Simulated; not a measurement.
# From r2SCAN to G0W0: H6PbCBr3N (Pm), part 3 of 3

Wanted: the gap of H6PbCBr3N (Pm) with a many-body correction, and the time that it takes.

r2SCAN, then G0W0 on it, plane waves, PAW. Known limits of the many-body steps: finite bands, screening cutoff and k mesh; no spin-orbit coupling in G0W0.

So far. Step 2 (The r2SCAN band structure): Over mesh and path the gap is 2.452 eV, from k = (-0.500, 0.500, 0.500) to k = (-0.500, 0.450, 0.500). The least direct gap found is 2.459 eV, at k = (-0.500, 0.500, 0.500). On the 4×4×4 mesh alone the same run gives 2.459 eV, so that mesh misses an edge of r2SCAN: 2.459 − 2.452 = +0.007 eV. Step 3 (One-shot GW): Over all 8 irreducible mesh points the G0W0 gap is 3.506 eV, direct, at k = (-0.500, -0.500, -0.500). The r2SCAN gap of this run on the mesh is 2.420 eV.

In doubt: masses and optical values from hybrid runs of this build are listed as unsure (in some of the runs), which bears on the screening that GW takes from such a start.

## 4. Spin-orbit coupling

This run has two-component orbitals with spin-orbit coupling.

This step: DFT, r2SCAN with spin-orbit coupling, plane waves, PAW.

Input file input.yaml:

```yaml
crystal:
  lattice:
    - [6.038531, 0.0, 0.0]
    - [0.0, 6.05968, 0.0]
    - [-0.007679, 0.0, 6.128174]
  atoms:
    - { symbol: H, position: [0.218258, 0.862101, 0.96819] }
    - { symbol: H, position: [0.177786, 0.0, 0.198636] }
    - { symbol: H, position: [0.825095, 0.851944, 0.061619] }
    - { symbol: H, position: [0.869341, 0.0, 0.811715] }
    - { symbol: H, position: [0.825095, 0.148056, 0.061619] }
    - { symbol: H, position: [0.218258, 0.137899, 0.96819] }
    - { symbol: Pb, position: [0.475266, 0.5, 0.477994] }
    - { symbol: C, position: [0.897311, 0.0, 0.98852] }
    - { symbol: Br, position: [0.430028, 0.5, 0.972748] }
    - { symbol: Br, position: [0.434852, 0.0, 0.512708] }
    - { symbol: Br, position: [0.966538, 0.5, 0.440736] }
    - { symbol: "N", position: [0.140606, 0.0, 0.032465] }
kpoints:
  mp_grid: { grid: [4, 4, 4] }
  band_path:
    path:
      - [0.0, 0.0, 0.0]
      - [0.0, 0.5, 0.0]
      - [0.0, 0.5, 0.5]
      - [0.0, 0.0, 0.5]
      - [-0.5, 0.0, 0.5]
      - [-0.5, 0.5, 0.5]
      - [-0.5, 0.5, 0.0]
      - [-0.5, 0.0, 0.0]
      - [-0.5, 0.45, 0.5]
    npoints: 1
hamiltonian:
  xc: r2scan
scf:
  occupations: { method: fixed }
  n_extra_bands: 16
magnetization:
  noncollinear: true
  spin_orbit: true
output:
  eigenvalues: true
  forces: true
  stress: true
```

The run is started by

```
> dft run input.yaml --threads 3 --pin off --max-ram 92160MiB --backend cuda --events-out ev --progress --plain --runs-dir out --devices 1 --max-vram 13GiB  # rebuilt from the run's record
```

Numbers of over 12 decimals in the logs are rounded to 6 here.

The program printed:

```text
[...]
GPUs: using 1 of 1 available (devices: 1).
[...]
non-collinear run that drives no moment, with spin-orbit: no starting moment large enough to seed its density (crystal.atoms[].spin), no starting occupations that ask for one, no magnetisation constraint and no magnetic field, so the semilocal B_xc is pinned to zero
[...]
GPU FFT provider: cuFFT
GPU libraries: cuBLAS 13.8.2, cuFFT 12.4.0, cuSOLVER 12.3.4
Crystal: 12 atoms, lattice volume = 224.239 Å³
Basis set: ecut = 500 eV, 5671 PW (Γ), exchange–correlation on 180×180×180 points (64 copies of the dense FFT grid, shifted against one another)
Bands: 66, of which v1, the nominal top of the filled ones, is band 50 counted from 1 (49 counted from 0)
Symmetry: 2 space group operations + 2 with time reversal
[...]
k-points: 30 of 64 (time reversal used)
Projection manifold: j_resolved (fully-relativistic pseudo-atomic orbitals)
[...]
GPU buffer pool allocated for 91125 grid points (all kernels)
[...]
SCF iter   1: F=—  HF=-20996.091737 eV  |F-HF|=—  |Δ(HF+E_count)|=         —  Δρ=5.96e-2  dr2=7.35e0  dr2_τ=2.15e-1  dr2_m=0.00e0 (ungated)  ethr=3.10e-3  |M|=0.00e0 ∫|m|=0.00e0 μB  |m|>n=0.0e0 m-floor=0.0e0 τ_xc=0.0e0  β_m=0.30  ⟨swp⟩=5.3  Hψ=9189  notcnv=0  defer=349
[...]
spin=Noncollinear: Resta preconditioning applied to the charge; magnetization (m_x, m_y, m_z) channels mix plain (no charge-response kernel on spin).
[...]
site 10: m = (+0.0000, +0.0000, +0.0000) μB, |m| = 0.0000 μB  (R = 1.23 Å)
  site 11: m = (+0.0000, +0.0000, +0.0000) μB, |m| = 0.0000 μB  (R = 0.43 Å)
Free energy (F): -20994.397950 eV
[...]
Internal energy: -20994.397950 eV  (E = F + TS)
E sigma→0 (E₀):  -20994.397950 eV
Fermi energy:    1.369510 eV
[...]
--- Forces (eV/Å), atoms counted from 1 ---
  atom   1  H     -0.18657327     0.20685133     0.10298469
  atom   2  H     -0.16277283    -0.00000000    -0.41122636
  atom   3  H      0.14561018     0.18716700    -0.09714147
  atom   4  H      0.12360558     0.00000000     0.31595431
  atom   5  H      0.14561018    -0.18716700    -0.09714147
  atom   6  H     -0.18657327    -0.20685133     0.10298469
  atom   7  Pb     0.02396618     0.00000000     0.05600071
  atom   8  C     -0.15301555     0.00000000    -0.09745894
  atom   9  Br     0.00502674     0.00000000    -0.02605624
  atom  10  Br    -0.00932952    -0.00000000    -0.03339872
  atom  11  Br    -0.05741862    -0.00000000     0.00285706
  atom  12  N      0.31184458    -0.00000000     0.18169558
  max |Σ_I F_I| component: 5.38e-5 eV/Å
--- Stress (GPa, compression-positive) ---
       -1.125116       0.000000       0.022403
        0.000000      -1.296105       0.000000
        0.022406       0.000000      -1.419467
  P = ⅓ Tr σ = -1.2802 GPa (-12.802 kbar)
--- Band table (eV; the first three rows and the last of 30) ---
  k-point 0: bands = [... 46 lower, 0.0709, 0.0709, 0.2717, 0.2717, 5.7704, 5.7704, 6.0056, 6.0056, ... 12 higher]
  k-point 1: bands = [... 46 lower, 0.0470, 0.0972, 0.2500, 0.2641, 5.1486, 5.3125, 6.1877, 6.2675, ... 12 higher]
  k-point 2: bands = [... 46 lower, 0.1658, 0.1658, 0.2786, 0.2786, 4.1715, 4.1715, 6.6655, 6.6655, ... 12 higher]
  k-point 29: bands = [... 46 lower, 0.4590, 0.4590, 1.3695, 1.3695, 2.6457, 2.6457, 4.2730, 4.2730, ... 12 higher]
[key lines of the parts left out:]
SCF converged after 9 iterations
Magnetization: |M| = 0.0000 μB,  M = (+0.0000, +0.0000, +0.0000) μB
```

Wall time 12 s (1 × NVIDIA H100 80GB HBM3 (shared by 6 runs) with 3 threads of AMD EPYC 7R13 (Zen 3), shared host); peak memory 1.4 GiB.

Numbers from this step:

```
pressure             : -1.280 GPa
gap                  : 1.237 eV
valence top at       : E
conduction bottom at : k = (-0.500, 0.450, 0.500)
least direct gap     : 1.246 eV
```

Over mesh and listed points the gap is 1.237 eV, from k = (-0.500, 0.500, 0.500) to k = (-0.500, 0.450, 0.500). The least direct gap found is 1.246 eV, at k = (-0.500, 0.450, 0.500). On the 4×4×4 mesh alone the same run gives 1.276 eV, so that mesh misses an edge of r2SCAN+SOC: 1.276 − 1.237 = +0.039 eV. r2SCAN+SOC against r2SCAN: 1.237 − 2.452 = −1.215 eV, with the same mesh, set of files (read in its fully relativistic form for the spin-orbit run) and cutoff, and both edges at the same k points. The spin-orbit run sees mesh and listed points alone, so its gap is an upper bound: the coupling can move an edge off these points, the more so as this crystal has no centre of inversion, and the change over the zone, its sign included where it is small, is not known.

## 5. The runs together

Each gap is the least one over the points named; times are wall times on shared hosts, not benchmarks. A G0W0 time includes the run's own self-consistent start. Runs with listed points see these and the mesh alone, so an edge that moves elsewhere is missed. Rows marked * are further runs, not shown as steps, whose inputs differ from the G0W0 step on the same start in the columns given; solver thresholds can differ too. Symmetry makes (-0.500, 0.500, 0.500) and (-0.500, -0.500, -0.500) one point.

```
       level   mesh       files, cutoff   bands summed, screening                         points  gap (eV)               valence top         conduction bottom  least direct gap (eV)   time
      r2SCAN  4×4×4  soft_2 PAW, 500 eV                         -                  mesh and path     2.452    (-0.500, 0.500, 0.500)    (-0.500, 0.450, 0.500)                  2.459  9.7 s
  r2SCAN+SOC  4×4×4  soft_2 PAW, 500 eV                         -         mesh and listed points     1.237    (-0.500, 0.500, 0.500)    (-0.500, 0.450, 0.500)                  1.246   12 s
G0W0@r2SCAN*  2×2×2  soft_2 PAW, 500 eV                178, 45 eV  all 8 irreducible mesh points     3.222  (-0.500, -0.500, -0.500)  (-0.500, -0.500, -0.500)                  3.222  8.2 s
G0W0@r2SCAN*  2×2×2  soft_2 PAW, 500 eV                459, 90 eV  all 8 irreducible mesh points     3.374  (-0.500, -0.500, -0.500)  (-0.500, -0.500, -0.500)                  3.374   11 s
 G0W0@r2SCAN  2×2×2  soft_2 PAW, 500 eV               960, 150 eV  all 8 irreducible mesh points     3.506  (-0.500, -0.500, -0.500)  (-0.500, -0.500, -0.500)                  3.506   32 s
G0W0@r2SCAN*  2×2×2  soft_2 PAW, 500 eV  459, 90 eV, plasmon pole  all 8 irreducible mesh points     3.345  (-0.500, -0.500, -0.500)  (-0.500, -0.500, -0.500)                  3.345   17 s
```

## 6. Summary of results

```
r2SCAN gap over mesh and path                      : 2.452 eV, from k = (-0.500, 0.500, 0.500) to k = (-0.500, 0.450, 0.500)
G0W0@r2SCAN gap over all 8 irreducible mesh points : 3.506 eV, direct, at k = (-0.500, -0.500, -0.500)
r2SCAN+SOC gap over mesh and listed points         : 1.237 eV
GW settings                                        : 2×2×2 mesh, 935 empty bands, screening to 150 eV
known limits                                       : finite bands, screening cutoff and k mesh; no spin-orbit coupling in G0W0
```

In words: Over all 8 irreducible mesh points the G0W0 gap is 3.506 eV, direct, at k = (-0.500, -0.500, -0.500). The r2SCAN gap of this run on the mesh is 2.420 eV. The two states that bound the G0W0 gap lie that far apart at the start, so the correction of the gap is 3.506 − 2.420 = +1.086 eV. The valence state moves by 0.514 − 1.317 = −0.803 eV and the conduction state by 4.020 − 3.737 = +0.283 eV, on the run's own scale; with 178 bands the edge states move by −0.155 and +0.648 eV, so the split between the edges depends on the bands and cutoff. Over mesh and path, r2SCAN puts the conduction bottom at k = (-0.500, 0.450, 0.500), which is no corrected point. The start's gap on the mesh of the G0W0 run, 2.420 eV, is no wider than the 2.452 eV found there (the runs differ in mesh (4×4×4 and 2×2×2)), so it is not shown that this mesh misses an edge. Levels at other points were not corrected, so a lower G0W0 gap elsewhere in the zone is not ruled out. From 178 bands and 45 eV to 960 bands and 150 eV the gap moves by 3.506 − 3.222 = +0.284 eV (rung by rung 3.222, 3.374, 3.506 eV); bands and screening cutoff rise together, so their parts are not told apart. A line in one over the bands through the two highest rungs gives 3.506 + (3.506 − 3.374) × 459 / (960 − 459) = 3.627 eV, and through the pair below 3.374 + (3.374 − 3.222) × 178 / (459 − 178) = 3.470 eV. The two differ by 0.157 eV, not under the 0.030 eV asked, so the law does not hold well over these rungs and the limit is not known. With the plasmon pole model in place of the contour deformation model and all else as in the G0W0@r2SCAN row with 459 bands, the gap differs by 3.345 − 3.374 = −0.029 eV. G0W0 on other starts in this series, not shown as steps and not all at these settings: 3.564 eV on HSE06 (2×2×2, soft_2 PAW, 459 bands, 90 eV) and 3.821 eV on PBE0 (2×2×2, soft_2 PAW, 459 bands, 90 eV). r2SCAN+SOC against r2SCAN: 1.237 − 2.452 = −1.215 eV, with the same mesh, set of files (read in its fully relativistic form for the spin-orbit run) and cutoff, and both edges at the same k points. The spin-orbit run sees mesh and listed points alone, so its gap is an upper bound: the coupling can move an edge off these points, the more so as this crystal has no centre of inversion, and the change over the zone, its sign included where it is small, is not known. What spin-orbit coupling does to the G0W0 levels was not computed, so no sum with the G0W0 gap is formed. The G0W0 runs are scalar-relativistic. No pair of G0W0 runs that differ in the mesh alone is shown (2×2×2 is a supercell whose nearest images lie 12 Å apart), so the error from the mesh is not known here. G0W0@r2SCAN runs of this series with other atomic data on the same mesh, not shown as steps, give 3.352 eV (hard PAW, 1000 eV, 478 bands, screening to 90 eV; the table's row with the same empty bands and screening cutoff has 3.374 eV); where bands and cutoffs differ too, the part of the files is not isolated.

[Paths, hosts, dates, memory and timing lines, banners, echoed tables and standing remarks are left out of the program output.]

[Logs are printed without paths, hosts, clocks, repeated set-up lines and the standing remarks that a program may print on its own settings, such as how far it seeks lower states.]

[Runs of the session that timed out or met a known fault of the program may be left out.]

[Cells called generated may have been cut or substituted from an entry of the Crystallography Open Database or the Materials Project.]

[Hosts, paths, dates, database ids (printed as entryN), source tags and the programs' standing remarks are cut or masked in the printed files.]

[Where an RPA ε∞ is given, it is that of the G0W0 mesh and is not shown converged in it. Names of k-points follow the symmetry that the program found, which can be lower than the space group named. Band edges on a path are those of the sampled points; other points can move an edge, and change direct to indirect where valleys lie close.]

[Hybrid gaps are those of their k-mesh and are not shown converged in it.]
